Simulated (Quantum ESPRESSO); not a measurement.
# HfPbO3: electronic free energy of the static lattice less the lowest against volume, fitted and tested on a withheld row

System: HfPbO3, 1 Hf, 1 Pb and 3 O in the cell, space group Pm-3m. From the study “HfPbO3 (Pm-3m): zone-centre phonons”.

Method: DFT LDA, scalar-relativistic, plane waves, PseudoDojo norm-conserving pseudopotentials (Quantum ESPRESSO 7.5). Settings shared by all rows: cutoff 92 Ry, 8×8×8 k-mesh, fixed occupations, SCF threshold 1.00e-12 Ry. Spin-orbit coupling is left out, which can matter for the heavy elements here. The structure comes from a database and need not be the phase that is stable at ambient conditions.

Each row is one run; the cell is scaled evenly and the fractional positions agree within 0.0002.

Results; the value marked ? is withheld (times on 4 MPI ranks of Arm Neoverse V2, shared host):

| volume (Å³/atom) | electronic free energy of the static lattice less the lowest (meV/atom) | time |
| --- | --- | --- |
| 12.613 | 32.92 | 35 s |
| 13.015 | ? | 33 s |
| 13.418 | 0.00 | 42 s |
| 13.82 | 6.98 | 36 s |
| 14.223 | 26.51 | 34 s |

**Question.** What electronic free energy of the static lattice less the lowest should the row at volume = 13.015 Å³/atom hold? Fit a suitable law to the other rows.

**Law.** Energy against volume follows the Birch–Murnaghan form, which is a polynomial in the Eulerian strain: second order (which fixes B′ at 4), a parabola in t = (V/13.418)^(−2/3) − 1. In symbols, E = c0 + c1 t + c2 t², with electronic free energy of the static lattice less the lowest in meV/atom.

**Fit.** Least squares on 4 rows gives c0 = 0.043085, c1 = 5.7333 and c2 = 18402.

| volume (Å³/atom) | t | computed | fit | computed − fit |
| --- | --- | --- | --- | --- |
| 12.613 | 0.042108 | 32.92 | 32.914 | 0.006 |
| 13.418 | 0 | 0.00 | 0.043 | -0.043 |
| 13.82 | -0.019487 | 6.98 | 6.920 | 0.060 |
| 14.223 | -0.038098 | 26.51 | 26.534 | -0.024 |

The slope vanishes at t = -1.56e-4, so the minimum lies at V = 13.418 × (1 + t)^(−3/2) = 13.42 Å³/atom. There B = V d²E/dV² = (4/9)(1 + t)² (d²E/dt²) / V = 195 GPa.

**Prediction.** At volume = 13.015 Å³/atom, t = 0.020538, so the law predicts 7.923 meV/atom. The computed value is 7.78 meV/atom, 0.143 below the prediction. The row lies between fitted rows, so this is an interpolation.

[Hosts, paths, dates, database ids (printed as entryN), source tags and the programs' standing remarks are cut or masked in the printed files.]
